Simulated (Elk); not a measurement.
# Energy-loss spectra of TiTe2 at finite momentum

What would EELS show for TiTe2 at finite q?

Calculated with Elk 11.2.3 (patched build); DFT, PBE, all-electron APW+lo, Dirac cores, scalar-relativistic bands, RPA, finite momentum transfer.

### Step 1. The starting structure

It takes space group P-3m1 (No. 164, trigonal). Conventional cell: a = 3.777 Å, b = 3.777 Å, c = 6.498 Å, α = 90.00°, β = 90.00°, γ = 120.00°. Nearest to Te lie 3 Ti at 2.77 Å. Nearest to Ti lie 6 Te at 2.77 Å. Farther neighbours and most contacts between anions are not listed.

### Step 2. Ground state

The self-consistent density comes first; it also tells whether there is a gap, which decides the occupations and the need for a Drude term.

This step: DFT, PBE, all-electron APW+lo, Dirac cores, scalar-relativistic bands, ground state (Elk 11.2.3 (patched build)).

Input file elk.in:

```
tasks
  0
  120

xctype
  20

nempty
  14

lorbcnd
  .true.

rgkmax
  7.0

swidth
  0.0018375

maxscl
  100

epsengy
  1e-05

sppath
  './'

avec
  7.137495572718 0.000000000000 0.000000000000
  -3.568747786359 6.181252485373 0.000000000000
  0.000000000000 0.000000000000 12.279440357818

atoms
  2
  'Te.in'
  2
  0.333333333333 0.666666666667 0.737200000000   0.000 0.000 0.000
  0.666666666667 0.333333333333 0.262800000000   0.000 0.000 0.000
  'Ti.in'
  1
  0.000000000000 0.000000000000 0.000000000000   0.000 0.000 0.000

ngridk
  10 10 5
```

Launch:

```console
> OMP_NUM_THREADS=4 elk
```

Numbers of over 12 decimals in the logs are rounded to 6 here.

The log of the run:

```text
┌─────────────────────────┐
│ Elk code version 11.2.3 │
└─────────────────────────┘

All units are atomic (Hartree, Bohr, etc.)

┌─────────────────────────────────────────────────┐
│ Ground-state run starting from atomic densities │
└─────────────────────────────────────────────────┘

Lattice vectors :
   7.137495573       0.000000000       0.000000000
  -3.568747786       6.181252485       0.000000000
   0.000000000       0.000000000       12.27944036

Reciprocal lattice vectors :
  0.8803067187      0.5082453210      -0.000000000
[...]
muffin-tins (core leakage)
  species : 1 (Te)
[...]
atom 2                    :    50.00922899     (  0.4021432380E-03)
  species : 2 (Ti)
   atom 1                    :    20.26228158     ( -0.2204306533E-06)
 total in muffin-tins        :    120.2807396
 total calculated charge     :    125.9982044
 total charge                :    126.0000000
 error                       :   0.1795556958E-02

┌──────────────────────────────┐
│ Self-consistent loop stopped │
└──────────────────────────────┘

Warning : core states of species 1 leak from the muffin-tin :   0.4021432380E-03

Wrote STATE.OUT
[key lines of the parts left out:]
total energy                :     -14447.699204212
```

It took 24 s on 4 threads of Arm Neoverse V2, shared host; peak memory 0.16 GiB.

Numbers from this step:

| Property | Result |
| --- | --- |
| total energy | -14448 Ha |
| Fermi energy | 6.286 eV |
| DOS at the Fermi level | 1.384 states/eV/cell |

There are states at the Fermi level within the smearing, so the occupations stay smeared.

### Step 3. Loss at finite momentum

The inverse dielectric function at finite momentum is what electrons and inelastic X-rays measure.

This step: DFT, PBE, all-electron APW+lo, Dirac cores, scalar-relativistic bands, RPA, finite momentum transfer (Elk 11.2.3 (patched build)).

Edit elk.in of step 2 so:

```diff
@@ -1,4 +1,12 @@
 tasks
-  0
-  120
+  320
+
+fxctype
+  1
+
+gmaxrf
+  2.2
+
+vecql
+  0.200000000000 0.000000000000 0.000000000000
 
@@ -17,9 +25,7 @@
 swidth
-  0.0018375
+  0.0055124
 
-maxscl
-  100
-
-epsengy
-  1e-05
+wplot
+  400 100 0
+  0.0 1.10248
```

Launch:

```console
> OMP_NUM_THREADS=4 elk
```

The log of the run:

```text
┌─────────────────────────────────┐
│ Elk code version 11.2.3 started │
└─────────────────────────────────┘

Info(readinput): the functional depends on the density's gradient
 muffin-tin radial points multiplied by    2.00000
 (not where nrmtscf is given)

┌────────────────────┐
│ Current task : 320 │
└────────────────────┘

Info(tddftlr):
 Dielectric tensor written to EPSILON_TDDFT.OUT
 Inverse written to EPSINV_TDDFT.OUT
 q-vector (lattice coordinates) :
  0.2000000000       0.000000000       0.000000000
 q-vector length :   0.2032981284

┌──────────────────┐
│ Elk code stopped │
└──────────────────┘
```

It took 12 min on 4 threads; peak memory 0.26 GiB.

Numbers from this step:

- centre of weight of the strongest loss peak in the window: 18.22 eV

|q| = 0.38 Å⁻¹. The momentum lies along (0.87, 0.50, 0.00); shown as far as the bands summed reach, 29 eV; sum at mesh points, not converged in k. Loss function −Im 1/ε(q,E), q = 0.38 Å⁻¹ against energy loss; read off at these points:

| energy loss (eV) | loss function −Im 1/ε(q,E), q = 0.38 Å⁻¹ |
| --- | --- |
| 1.0 | 0.0228 |
| 2.0 | 0.0559 |
| 3.0 | 0.0880 |
| 4.0 | 0.111 |
| 5.0 | 0.158 |
| 6.0 | 0.235 |
| 7.0 | 0.237 |
| 8.0 | 0.192 |
| 9.0 | 0.215 |
| 10.0 | 0.268 |
| 11.0 | 0.384 |
| 12.0 | 0.479 |
| 13.0 | 0.590 |
| 14.0 | 0.704 |
| 15.0 | 1.02 |
| 16.0 | 1.37 |
| 17.0 | 2.14 |
| 18.0 | 3.05 |
| 18.3 | 3.28 |
| 19.0 | 2.57 |
| 20.0 | 1.68 |
| 21.0 | 1.20 |
| 22.0 | 0.854 |
| 23.0 | 0.611 |
| 24.0 | 0.510 |
| 25.0 | 0.377 |
| 26.0 | 0.285 |
| 27.0 | 0.204 |
| 28.0 | 0.163 |

The loss function −Im 1/ε(q,E), q = 0.38 Å⁻¹ has its highest peak at 18.3 eV.

### Step 4. Results

| Quantity | Value |
| --- | --- |
| centre of weight of the strongest loss peak in the window (loss at finite momentum, q = 0.38 per Å) | 18.2 eV |

**Reading.** At q = 0.38 Å⁻¹ the loss function has distinct maxima near 18.3 eV. Heights and fine structure depend on the k-mesh and the broadening typed. Spin-orbit coupling is left out although heavy atoms are present. The window ends at 29 eV, and stronger loss can lie above it. 

[Machine, clock and banner lines and Python warnings are left out of the logs.]

[Logs are printed without paths, hosts, clocks, repeated set-up lines and the standing remarks that a program may print on its own settings, such as how far it seeks lower states.]

[Hosts, paths, dates, database ids (printed as entryN), source tags and the programs' standing remarks are cut or masked in the printed files.]
